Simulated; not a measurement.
**Bands by layer and vacuum level of bilayer SnO**

Wanted: the bands by layer, the work function or ionisation potential, and valence spectra of bilayer SnO. Spin–orbit coupling is left out of the bands unless a step names it.

Method: DFT, LDA, plane-wave PAW, default files, scalar-relativistic.

Most raw output is cut from this account.

**1. The starting structure**

It takes space group P4/nmm (No. 129, tetragonal). The conventional cell has a = 3.799 Å, b = 3.799 Å, c = 4.841 Å, α = 90.00°, β = 90.00°, γ = 90.00°. Nearest to Sn lie 4 O at 2.22 Å. Nearest to O lie 4 Sn at 2.22 Å. Farther neighbours and most contacts between anions are not listed.

**2. The crystal that the slab is cut from**

The crystal itself, as given and without relaxation, is the reference for what the surface changes.

input.yaml reads:

```yaml
crystal:
  lattice:
    - [3.7986, 0.0, 0.0]
    - [0.0, 3.7986, 0.0]
    - [0.0, 0.0, 4.8408]
  atoms:
    - { symbol: Sn, position: [0.0, 0.5, 0.7631] }
    - { symbol: Sn, position: [0.5, 0.0, 0.2369] }
    - { symbol: O, position: [0.5, 0.5, 0.0] }
    - { symbol: O, position: [0.0, 0.0, 0.0] }
kpoints:
  mp_grid: { grid: [8, 8, 6] }
scf:
  occupations: { method: fermi_dirac, width: 0.02 }
  n_extra_bands: 12
hamiltonian:
  xc: lda
  pseudopotentials: { kind: paw }
output:
  forces: true
  stress: true
  efg: { contact_densities: true }
  dos:
    projected: true
    de: 0.05
    e_range: [-30, 12]
    nscf_kmesh: { grid: [10, 10, 8] }
```

Run with:

```console
dft run input.yaml --threads 4 --pin off --max-ram 12288MiB --backend cpu --events-out ev --progress --plain --runs-dir out
```

Wall time 5.3 s (4 threads of Arm Neoverse V1, shared host); peak memory 0.39 GiB; 19 s of CPU time.

Numbers from this step:

```yaml
free_energy: -12869.8005 eV
fermi_energy: 9.678 eV
symmetry_operations: 16
pressure: -2.260 GPa
gap_on_the_k_mesh: 0.1405 eV
zero_of_energy: valence-band maximum
share_of_occupied_states_in_no_projected_shell: 0.0032 of the occupied states in the window
```

Simulated valence spectra by photon energy, shown to 13 eV, since a deeper line would dwarf them at some energies; the 100 % can be that line's tail at the edge; this run's widths, added to any smearing of the DOS itself: Gaussian 0.15 eV, Lorentzian 0.1 eV plus 0.08 an eV of depth. Intensity against binding energy, zero at the valence-band maximum; values in % of the maximum within 13 eV:

| binding energy (eV) | 21.2 eV | 150 eV | 1486.7 eV | 2984.3 eV | 5414.7 eV |
| --- | --- | --- | --- | --- | --- |
| -1.0 | 1.45 | 1.86 | 7.80 | 5.17 | 3.46 |
| -0.5 | 1.97 | 2.43 | 8.86 | 6.14 | 4.39 |
| 0.0 | 6.05 | 7.22 | 17.6 | 15.6 | 14.6 |
| 0.5 | 12.3 | 14.1 | 31.5 | 30.3 | 30.2 |
| 1.0 | 18.2 | 20.2 | 44.7 | 44.2 | 44.4 |
| 1.5 | 31.0 | 33.4 | 71.3 | 72.4 | 73.7 |
| 2.0 | 49.7 | 50.9 | 95.2 | 96.1 | 96.5 |
| 2.5 | 76.6 | 77.1 | 88.1 | 82.3 | 79.3 |
| 3.0 | 99.4 | 99.4 | 66.3 | 52.0 | 44.6 |
| 3.5 | 88.0 | 88.3 | 58.4 | 43.5 | 35.3 |
| 4.0 | 87.2 | 87.5 | 58.1 | 42.0 | 32.9 |
| 4.5 | 77.7 | 78.6 | 55.2 | 39.7 | 30.9 |
| 5.0 | 79.1 | 80.1 | 63.6 | 48.5 | 39.6 |
| 5.5 | 88.7 | 89.7 | 77.7 | 61.8 | 52.1 |
| 6.0 | 78.4 | 80.3 | 79.9 | 65.5 | 56.6 |
| 6.5 | 50.4 | 54.3 | 70.6 | 60.1 | 53.8 |
| 7.0 | 31.5 | 38.3 | 66.9 | 59.4 | 55.9 |
| 7.5 | 28.0 | 36.3 | 70.8 | 65.0 | 63.3 |
| 8.0 | 34.0 | 43.7 | 86.9 | 83.2 | 83.8 |
| 8.5 | 36.8 | 46.4 | 94.7 | 92.1 | 93.9 |
| 9.0 | 25.7 | 32.1 | 72.0 | 67.3 | 66.5 |
| 9.5 | 10.6 | 14.0 | 42.6 | 34.6 | 30.3 |
| 10.0 | 5.19 | 7.69 | 33.8 | 24.1 | 18.1 |
| 10.5 | 3.21 | 5.50 | 32.3 | 21.3 | 14.3 |
| 11.0 | 2.24 | 4.57 | 33.2 | 21.0 | 13.1 |
| 11.5 | - | 4.17 | 35.4 | 21.8 | 12.9 |
| 12.0 | - | 4.06 | 38.5 | 23.3 | 13.4 |
| 12.5 | - | 4.16 | 42.6 | 25.5 | 14.3 |

The spectra weight each projected shell by its atomic cross section (Dirac–Hartree–Slater) and angular factor, for unpolarised light with the analyser at 60° from the beam. Broadening, on top of any smearing of the DOS itself: a Gaussian of 0.15 eV and a Lorentzian of 0.1 eV plus 0.08 times the binding energy (full widths), Fermi edge at 300 K. Curves are cut 10 eV under the photon energy, above any shell that the free atom's threshold puts out of reach, or at the lower edge of the window: 11.2 eV at 21.2 eV, 23.3 eV at 150 eV, 23.3 eV at 1486.7 eV, 23.3 eV at 2984.3 eV and 23.3 eV at 5414.7 eV. Dipole terms alone, which is rough above 3 keV; no background, satellites or final-state effects.

Share of each shell in the spectrum's area (%), by photon energy:

| shell | 21.2 eV | 150 eV | 1486.7 eV | 2984.3 eV | 5414.7 eV |
| --- | --- | --- | --- | --- | --- |
| Sn 5s | 0.1 | 3.0 | 2.6 | 5.3 | 10.8 |
| Sn 5p | 6.3 | 1.1 | 1.5 | 2.7 | 4.3 |
| Sn 4d | 0.0 | 27.4 | 90.8 | 87.1 | 79.4 |
| O 2s | 0.0 | 24.0 | 4.3 | 4.6 | 5.3 |
| O 2p | 93.6 | 44.5 | 0.8 | 0.4 | 0.3 |

**3. Relaxation**

System of this step: SnO. The cell holds 8 atoms: 4 Sn and 4 O. Cell: a = 3.799 Å, b = 3.799 Å, c = 22.134 Å, α = 90.0°, β = 90.0°, γ = 90.0°. It derives from SnO. How the cell was made: sheets cut from a layered crystal; 2 sheets. Regions: L1, 1 atom (1 Sn); L2, 2 atoms (2 O); L3, 1 atom (1 Sn); mid, 1 atom (1 Sn); rest, 3 atoms (2 O and 1 Sn). Vacuum lies along c.

The cut or typed positions aren't at rest, and spectra shift with geometry, so the relaxation comes first. A dispersion term is on, which sets the spacing of the sheets. Its parameters are those fitted for PBE, a rough choice beside LDA, which binds strongly by itself.

input.yaml reads:

```yaml
crystal:
  lattice:
    - [3.7986, 0.0, 0.0]
    - [0.0, 3.7986, 0.0]
    - [0.0, 0.0, 22.13437104]
  atoms:
    - { symbol: Sn, position: [0.5, 0.0, 0.661160465] }
    - { symbol: O, position: [0.5, 0.5, 0.609350295] }
    - { symbol: O, position: [0.0, 0.0, 0.609350295] }
    - { symbol: Sn, position: [0.0, 0.5, 0.557540125] }
    - { symbol: Sn, position: [0.5, 0.0, 0.442459875] }
    - { symbol: O, position: [0.5, 0.5, 0.390649705] }
    - { symbol: O, position: [0.0, 0.0, 0.390649705] }
    - { symbol: Sn, position: [0.0, 0.5, 0.338839535] }
kpoints:
  mp_grid: { grid: [6, 6, 1] }
scf:
  occupations: { method: fermi_dirac, width: 0.02 }
  n_extra_bands: 8
hamiltonian:
  xc: lda
  pseudopotentials: { kind: paw }
  dispersion: d3bj
output:
  forces: true
  write_potential: true
  volumetric_format: []
relax:
  f_tol: 0.03
  max_steps: 45
  cell: { fix: [c, alpha, beta] }
```

The job ended after 23 s (4 threads; peak memory 0.69 GiB).

The steps of the relaxation:

| step | energy less that of the first step (eV) | largest force component (eV/Å) | pressure (GPa) | volume (Å³) |
| --- | --- | --- | --- | --- |
| 1 | 0.0000 | 0.1761 | -1.57 | 319.38 |
| 2 | -0.1217 | 0.6314 | -0.50 | 304.74 |
| 3 | -0.1466 | 0.0829 | -0.22 | 307.85 |
| 4 | -0.1482 | 0.0280 | -0.05 | 308.16 |
| 5 | -0.1495 | 0.0025 | 0.02 | 307.56 |
| 6* | -0.1326 | 0.0036 | -0.06 | 307.56 |
| 7 | -0.1338 | 0.0004 | 0.00 | 306.97 |
| 8* | -0.1326 | 0.0005 | -0.01 | 306.97 |

Relaxation steps marked * repeat the geometry before them on a plane-wave basis chosen anew for their cell, so energy and pressure can jump there.

The run keeps the 16 symmetry operations that it works with, so distortions that break them were not tested.

| cell as run | before | after | change |
| --- | --- | --- | --- |
| a (Å) | 3.799 | 3.724 | -2.0 % |
| b (Å) | 3.799 | 3.724 | -2.0 % |

The atoms that moved most (Å, along periodic axes as changes of fractional coordinates times the final cell, across vacuum about the mean position):

| atom | dx | dy | dz | length |
| --- | --- | --- | --- | --- |
| Sn4 | 0.000 | 0.000 | -0.164 | 0.164 |
| Sn5 | 0.000 | 0.000 | 0.164 | 0.164 |
| O3 | 0.000 | 0.000 | -0.152 | 0.152 |
| O2 | 0.000 | 0.000 | -0.152 | 0.152 |
| O7 | 0.000 | 0.000 | 0.152 | 0.152 |
| O6 | 0.000 | 0.000 | 0.152 | 0.152 |
| Sn8 | 0.000 | 0.000 | 0.138 | 0.138 |
| Sn1 | 0.000 | 0.000 | -0.138 | 0.138 |

This step gave:

```yaml
free_energy: -25740.7807 eV
fermi_energy: 2.097 eV
pressure: -0.005656 GPa
gap_on_the_k_mesh: 0.5959 eV
ionisation_potential_upper_face: 4.649 eV
upper_vacuum_level_less_the_lowest_empty_level_kohn_sham_affinity: 4.053 eV
ionisation_potential_lower_face: 4.649 eV
```

The relaxation ends with a largest force component of 5.1e-4 eV/Å.

**4. Bands by layer**

This is the main run. States are solved along the surface zone's path and weighed by where they lie along the normal, since photoemission sees the top layers.

input.yaml reads:

```yaml
crystal:
  lattice:
    - [3.7240277757, 0.0, 0.0]
    - [0.0, 3.7240277757, 0.0]
    - [0.0, 0.0, 22.13437104]
  atoms:
    - { symbol: Sn, position: [0.5, 0.0, 0.6549372539] }
    - { symbol: O, position: [0.5, 0.5, 0.6024915804] }
    - { symbol: O, position: [0.0, 0.0, 0.6024915804] }
    - { symbol: Sn, position: [0.0, 0.5, 0.5501468425] }
    - { symbol: Sn, position: [0.5, 0.0, 0.4498531575] }
    - { symbol: O, position: [0.5, 0.5, 0.3975084196] }
    - { symbol: O, position: [0.0, 0.0, 0.3975084196] }
    - { symbol: Sn, position: [0.0, 0.5, 0.3450627461] }
kpoints:
  mp_grid: { grid: [8, 8, 1] }
scf:
  occupations: { method: fermi_dirac, width: 0.02 }
  n_extra_bands: 9
hamiltonian:
  xc: lda
  pseudopotentials: { kind: paw }
output:
  forces: true
  write_potential: true
  volumetric_format: []
  efg: { contact_densities: true }
  dos:
    projected: true
    de: 0.05
    e_range: [-30, 12]
    method: { smearing: { sigma: 0.12, scheme: gaussian } }
  eigenstates:
    kpoints:
      - [0.5, 0.5, 0.0]
      - [0.475, 0.475, 0.0]
      - [0.45, 0.45, 0.0]
      - [0.425, 0.425, 0.0]
      - [0.4, 0.4, 0.0]
      - [0.375, 0.375, 0.0]
      # [... 40 more points ...]
      - [0.5, 0.42857143, 0.0]
      - [0.5, 0.46428571, 0.0]
    e_range: [-8.0, 6.0]
    unfold:
      supercell_matrix: [[1, 0, 0], [0, 1, 0], [0, 0, 1]]
      layers:
        axis: 3
        edges: [0.164348, 0.418943, 0.573781, 0.573881, 0.835651]
```

Elapsed: 15 s, on 4 threads; peak memory 0.82 GiB.

Numbers from this step:

* free energy: -25739.1885 eV
* Fermi energy: 2.119 eV
* gap on the k-mesh: 0.5778 eV
* share of occupied states in no projected shell: 0.0033 of the occupied states in the window
* ionisation potential, upper face: 4.632 eV
* upper vacuum level less the lowest empty level (Kohn–Sham affinity): 4.054 eV
* ionisation potential, lower face: 4.632 eV

A(k,E), total over k along the path and E. Zero: valence-band maximum.

Values in eV⁻¹, 12 rows by 16 columns, each cell a mean:
```
0.7 1.2 2.5 3.7 2.2 2.2 2.3 2.4 2.2 3.0 2.0 0.4 0.9 1.9 0.9 0.6
2.5 2.3 1.4 1.5 3.1 2.1 1.9 1.9 3.1 2.0 1.3 1.8 1.8 1.1 1.8 2.5
1.0 1.1 1.9 2.2 1.7 2.6 2.7 2.8 1.7 1.6 1.8 1.7 1.7 2.1 1.3 1.0
0.6 1.7 0.9 0.1 0.1 0.1 0.2 0.2 0.1 0.1 0.1 0.2 0.2 0.7 1.7 0.6
1.4 0.2 0.1 0.1 0.5 0.9 0.9 0.9 0.7 0.1 0.1 0.1 0.1 0.1 0.2 1.4
0.2 0.2 0.6 1.1 0.7 0.2 0.2 0.2 0.5 1.1 0.4 0.2 0.2 0.2 0.2 0.2
3.7 3.1 2.4 1.7 1.1 1.0 1.0 1.0 1.2 1.7 2.4 2.6 2.9 3.3 3.0 3.8
3.6 4.2 2.8 2.1 2.6 3.2 3.8 3.7 2.3 0.9 1.0 1.0 0.8 2.6 4.3 3.6
0.1 0.2 1.8 1.8 2.6 2.8 2.7 2.7 3.1 3.2 1.2 0.4 3.3 1.7 0.2 0.1
1.6 1.3 1.8 2.9 1.6 0.7 0.2 0.4 1.0 1.2 4.5 5.5 1.5 0.8 1.2 1.6
2.2 2.4 1.2 1.1 2.6 3.5 3.9 4.0 4.0 4.1 2.0 1.8 2.8 2.9 2.6 2.2
0.1 0.2 0.9 2.4 1.8 1.2 0.7 0.6 0.8 1.2 1.8 0.9 0.2 0.1 0.1 0.1
```
Columns: k along the path (Å⁻¹) from 0 to 2.88; rows upwards: E (eV) from -7.40 to 4.77.

A(k,E), top over k along the path and E. Zero: valence-band maximum.

Values in eV⁻¹, 12 rows by 16 columns, each cell a mean:
```
0.26 0.42 0.98 1.58 0.95 0.67 0.57 0.69 0.73 0.98 0.72 0.15 0.25 0.63 0.35 0.25
1.08 0.97 0.56 0.63 1.19 0.57 0.31 0.41 1.13 0.80 0.35 0.44 0.40 0.31 0.72 1.11
0.43 0.43 0.65 0.58 0.43 0.94 1.10 1.07 0.58 0.63 0.83 0.80 0.78 0.73 0.53 0.43
0.12 0.34 0.16 0.04 0.03 0.05 0.09 0.06 0.04 0.04 0.06 0.09 0.08 0.19 0.36 0.12
0.26 0.05 0.03 0.03 0.12 0.26 0.30 0.28 0.17 0.03 0.02 0.02 0.02 0.03 0.04 0.26
0.09 0.09 0.20 0.26 0.17 0.08 0.07 0.08 0.15 0.28 0.14 0.10 0.09 0.07 0.07 0.09
1.61 1.23 0.90 0.68 0.46 0.41 0.40 0.40 0.51 0.73 0.91 1.00 1.07 1.17 1.13 1.62
1.26 1.63 1.15 0.97 1.20 1.46 1.78 1.70 1.02 0.36 0.32 0.30 0.24 1.11 1.74 1.27
0.05 0.10 0.80 0.70 1.03 1.19 1.09 1.10 1.35 1.41 0.52 0.18 1.49 0.76 0.07 0.05
0.62 0.51 0.69 1.24 0.71 0.30 0.08 0.16 0.40 0.48 1.94 2.41 0.65 0.33 0.46 0.63
0.82 0.88 0.49 0.47 1.13 1.47 1.65 1.70 1.71 1.75 0.86 0.72 1.07 1.08 0.93 0.80
0.03 0.05 0.33 0.99 0.75 0.53 0.30 0.28 0.33 0.48 0.72 0.40 0.08 0.04 0.03 0.03
```
Columns: k along the path (Å⁻¹) from 0 to 2.88; rows upwards: E (eV) from -7.40 to 4.77.

A(k,E), middle over k along the path and E. Zero: valence-band maximum.

Values in eV⁻¹, 12 rows by 16 columns, each cell a mean:
```
0.15 0.35 0.58 0.51 0.24 0.22 0.36 0.25 0.45 1.01 0.57 0.13 0.44 0.64 0.21 0.14
0.34 0.37 0.25 0.26 0.69 1.00 1.28 1.04 0.82 0.40 0.59 0.93 1.08 0.50 0.32 0.35
0.14 0.21 0.65 1.03 0.88 0.70 0.51 0.70 0.56 0.33 0.14 0.11 0.19 0.69 0.26 0.14
0.37 1.02 0.57 0.07 0.04 0.04 0.05 0.04 0.04 0.02 0.02 0.02 0.03 0.29 1.02 0.37
0.87 0.12 0.03 0.04 0.27 0.41 0.36 0.39 0.34 0.03 0.01 0.01 0.01 0.02 0.08 0.87
0.05 0.06 0.26 0.56 0.32 0.06 0.05 0.05 0.22 0.54 0.11 0.04 0.04 0.03 0.04 0.05
0.56 0.67 0.63 0.32 0.19 0.19 0.19 0.19 0.20 0.30 0.66 0.67 0.80 0.99 0.80 0.57
1.15 0.97 0.52 0.20 0.26 0.32 0.35 0.35 0.28 0.22 0.36 0.44 0.32 0.45 0.85 1.15
0.04 0.05 0.24 0.45 0.58 0.55 0.56 0.54 0.53 0.50 0.14 0.06 0.37 0.20 0.04 0.04
0.38 0.33 0.46 0.54 0.26 0.15 0.04 0.08 0.21 0.22 0.69 0.76 0.26 0.19 0.28 0.39
0.69 0.72 0.31 0.23 0.44 0.59 0.67 0.69 0.66 0.67 0.39 0.42 0.72 0.86 0.80 0.67
0.02 0.05 0.28 0.51 0.36 0.20 0.10 0.10 0.16 0.29 0.40 0.11 0.03 0.04 0.03 0.02
```
Columns: k along the path (Å⁻¹) from 0 to 2.88; rows upwards: E (eV) from -7.40 to 4.77.

Peaks of A(k,E) at the labelled points: for each region the eleven nearest the zero at most, each over 6 % of that point's highest, and the highest may be left out; weight and spread sum the levels within three half widths or 0.3 eV, so near peaks share levels. Peaks of the spectral function, the first 40 of 75 rows:

| point | weight on | E (eV) | A (1/eV) | weight near the peak | rms spread of levels (eV) |
| --- | --- | --- | --- | --- | --- |
| M | total | -5.7 | 8.299 | 2 | 0 |
| M | total | -5.32 | 8.326 | 2 | 0 |
| M | total | -2.32 | 17.68 | 6 | 0.07 |
| M | total | -1.58 | 8.121 | 2 | 0 |
| M | total | 0.58 | 8.007 | 2 | 0 |
| M | total | 2.78 | 8.047 | 2 | 0 |
| M | total | 3.68 | 8.015 | 2 | 0 |
| M | top | -5.7 | 2.967 | 0.712 | 0 |
| M | top | -5.32 | 3.31 | 0.799 | 0 |
| M | top | -2.32 | 7.948 | 2.246 | 0.052 |
| M | top | -1.58 | 3.561 | 0.88 | 0 |
| M | top | 0.58 | 1.425 | 0.353 | 0 |
| M | top | 2.78 | 3.539 | 0.881 | 0 |
| M | top | 3.68 | 3.496 | 0.873 | 0 |
| M | middle | -5.7 | 2.644 | 0.644 | 0 |
| M | middle | -5.32 | 2.016 | 0.477 | 0 |
| M | middle | -2.46 | 5.663 | 1.582 | 0.049 |
| M | middle | -1.58 | 1.057 | 0.253 | 0 |
| M | middle | 0.58 | 5.229 | 1.312 | 0 |
| M | middle | 2.78 | 1.002 | 0.247 | 0 |
| M | middle | 3.68 | 1.084 | 0.268 | 0 |
| Γ | total | -3.74 | 4.83 | 2 | 0.126 |
| Γ | total | -3.46 | 7.941 | 3 | 0.133 |
| Γ | total | -3.02 | 16.19 | 4 | 0.005 |
| Γ | total | -1.58 | 4.034 | 1 | 0 |
| Γ | total | -0.02 | 4.021 | 1 | 0 |
| Γ | total | 2 | 6.616 | 2 | 0.038 |
| Γ | total | 2.5 | 4.269 | 1 | 0 |
| Γ | total | 3.26 | 8.017 | 2 | 0 |
| Γ | total | 4.44 | 5.331 | 3 | 0.121 |
| Γ | total | 4.56 | 5.806 | 3 | 0.121 |
| Γ | total | 4.72 | 5.173 | 3 | 0.121 |
| Γ | top | -5.88 | 1.608 | 0.33 | 0 |
| Γ | top | -3.74 | 1.829 | 0.785 | 0.126 |
| Γ | top | -3.46 | 3.356 | 1.209 | 0.13 |
| Γ | top | -3.02 | 7.642 | 1.894 | 0.005 |
| Γ | top | -1.58 | 1.645 | 0.407 | 0 |
| Γ | top | -0.02 | 1.288 | 0.319 | 0 |
| Γ | top | 2 | 2.809 | 0.854 | 0.038 |
| Γ | top | 2.5 | 1.731 | 0.411 | 0 |

The DOS has structure finer than the step of the table below, so its rows give means over 1 eV, whole bins alone (the curve runs from -23.6 to 4.57 eV). Peaks (eV: height): total -21.2: 105; O 2p -5.9: 5.65, -5.4: 5.43, -3.1: 4.52, -2.6: 4.86; Sn 5s -8.9: 1.92, -8.5: 1.92, -2.2: 1.70, -1.4: 2.63; Sn 5p -1.4: 3.05, 2.2: 4.18, 2.8: 3.80, 4.2: 3.31; O 2s -21.7: 3.16, -18.3: 3.35, -17.9: 4.18, -17.4: 2.64.

Table of DOS by E, zero at the valence-band maximum; means over each step; values in states/eV/cell:

| E (eV) | total | O 2p | Sn 5s | Sn 5p | O 2s | Sn 4d |
| --- | --- | --- | --- | --- | --- | --- |
| -23 | 0 | 0 | 0 | 0 | 0 | 0 |
| -22 | 6.62 | 0.00528 | 0.0283 | 0.125 | 0.853 | 5.60 |
| -21 | 33.4 | 0.152 | 0.0233 | 0.0529 | 0.173 | 33.0 |
| -20 | 0.931 | 0.00488 | 0.122 | 0.144 | 0.543 | 0.114 |
| -19 | 2.09 | 0.0181 | 0.148 | 0.323 | 1.26 | 0.344 |
| -18 | 3.89 | 0.0193 | 0.0693 | 0.450 | 2.72 | 0.624 |
| -17 | 1.08 | 0.00253 | 0.00264 | 0.0384 | 0.883 | 0.153 |
| -16 | 0 | 0 | 0 | 0 | 0 | 0 |
| -15 | 0 | 0 | 0 | 0 | 0 | 0 |
| -14 | 0 | 0 | 0 | 0 | 0 | 0 |
| -13 | 0 | 0 | 0 | 0 | 0 | 0 |
| -12 | 0 | 0 | 0 | 0 | 0 | 0 |
| -11 | 0 | 0 | 0 | 0 | 0 | 0 |
| -10 | 0.00544 | 0.00204 | 0.00264 | 7.0e-4 | 2.4e-5 | 0 |
| -9 | 2.77 | 1.34 | 1.23 | 0.152 | 0.0332 | 0.0113 |
| -8 | 2.83 | 1.39 | 1.24 | 0.0800 | 0.106 | 0.00883 |
| -7 | 2.11 | 1.12 | 0.525 | 0.321 | 0.117 | 0.0109 |
| -6 | 4.96 | 3.26 | 0.478 | 1.02 | 0.127 | 0.0356 |
| -5 | 4.31 | 3.32 | 0.107 | 0.734 | 0.0764 | 0.0302 |
| -4 | 3.83 | 3.04 | 0.132 | 0.524 | 0.0666 | 0.0267 |
| -3 | 4.53 | 3.63 | 0.251 | 0.540 | 0.0442 | 0.0224 |
| -2 | 4.22 | 1.73 | 1.25 | 1.17 | 0.0184 | 0.00802 |
| -1 | 2.02 | 0.727 | 0.611 | 0.645 | 0.00691 | 0.00263 |
| 0 | 0.425 | 0.146 | 0.180 | 0.0765 | 0.00765 | 7.7e-4 |
| 1 | 0.452 | 0.0439 | 0.0198 | 0.309 | 0.0493 | 0.00109 |
| 2 | 3.33 | 0.428 | 0.247 | 2.14 | 0.271 | 0.00477 |
| 3 | 3.68 | 0.535 | 0.395 | 2.28 | 0.186 | 0.00523 |
| 4 | 4.34 | 0.662 | 0.370 | 2.69 | 0.134 | 0.00495 |

Sums over each group's atoms; a table of it gives point samples, which can step over narrow peaks. Table of DOS of the group by E, zero at the valence-band maximum; 7 of 16 lines; values in states/eV:

| E (eV) | layer 2: O 2p | other layers: O 2p | layer 1: Sn 5s | other layers: Sn 5s | layer 3: Sn 5s | middle: Sn 5s | layer 3: Sn 5p |
| --- | --- | --- | --- | --- | --- | --- | --- |
| -23 | 0 | 0 | 0 | 0 | 0 | 0 | 0 |
| -22 | 1.9e-4 | 1.9e-4 | 2.3e-4 | 2.3e-4 | 2.0e-4 | 2.0e-4 | 0.00240 |
| -21 | 0.0551 | 0.0551 | 0.00132 | 0.00132 | 0.00174 | 0.00174 | 0.00629 |
| -20 | 0.00232 | 0.00232 | 0.0480 | 0.0480 | 0.0482 | 0.0482 | 0.0521 |
| -19 | 0.0134 | 0.0134 | 0.0522 | 0.0522 | 0.0521 | 0.0521 | 0.112 |
| -18 | 0.00902 | 0.00902 | 0.0123 | 0.0123 | 0.0126 | 0.0126 | 0.137 |
| -17 | 2.5e-4 | 2.5e-4 | 5.6e-5 | 5.6e-5 | 5.1e-5 | 5.1e-5 | 0.00192 |
| -16 | 0 | 0 | 0 | 0 | 0 | 0 | 0 |
| -15 | 0 | 0 | 0 | 0 | 0 | 0 | 0 |
| -14 | 0 | 0 | 0 | 0 | 0 | 0 | 0 |
| -13 | 0 | 0 | 0 | 0 | 0 | 0 | 0 |
| -12 | 0 | 0 | 0 | 0 | 0 | 0 | 0 |
| -11 | 0 | 0 | 0 | 0 | 0 | 0 | 0 |
| -10 | 0 | 0 | 0 | 0 | 0 | 0 | 0 |
| -9 | 0.957 | 0.957 | 0.356 | 0.356 | 0.520 | 0.520 | 0.0916 |
| -8 | 0.741 | 0.741 | 0.291 | 0.291 | 0.370 | 0.370 | 0.0293 |
| -7 | 0.577 | 0.577 | 0.227 | 0.227 | 0.136 | 0.136 | 0.101 |
| -6 | 2.20 | 2.20 | 0.209 | 0.209 | 0.178 | 0.178 | 0.370 |
| -5 | 1.06 | 1.06 | 0.0338 | 0.0338 | 0.0372 | 0.0372 | 0.117 |
| -4 | 1.52 | 1.52 | 0.00979 | 0.00979 | 0.00838 | 0.00838 | 0.114 |
| -3 | 1.96 | 1.96 | 0.0353 | 0.0353 | 0.0561 | 0.0561 | 0.173 |
| -2 | 0.335 | 0.335 | 0.214 | 0.214 | 0.157 | 0.157 | 0.0994 |
| -1 | 0.0507 | 0.0507 | 0.00859 | 0.00859 | 0.0599 | 0.0599 | 0.0471 |
| 0 | 0.156 | 0.156 | 0.0142 | 0.0142 | 0.183 | 0.183 | 0.0204 |
| 1 | 0.0557 | 0.0557 | 0.00460 | 0.00460 | 0.0216 | 0.0216 | 0.298 |
| 2 | 0.260 | 0.260 | 0.0350 | 0.0350 | 0.0528 | 0.0528 | 0.361 |
| 3 | 0.286 | 0.286 | 0.122 | 0.122 | 0.0751 | 0.0751 | 0.475 |
| 4 | 0.412 | 0.412 | 0.0301 | 0.0301 | 0.221 | 0.221 | 0.765 |

[end of part 1 of 2]

[Logs are printed without paths, hosts, clocks, repeated set-up lines and the standing remarks that a program may print on its own settings, such as how far it seeks lower states.]

[Hosts, paths, dates, database ids (printed as entryN), source tags and the programs' standing remarks are cut or masked in the printed files.]

[Maps of the electrostatic potential energy from the program leave out the sawtooth potential of an applied field or a dipole correction, so their vacuum need not be flat; work functions include it.]
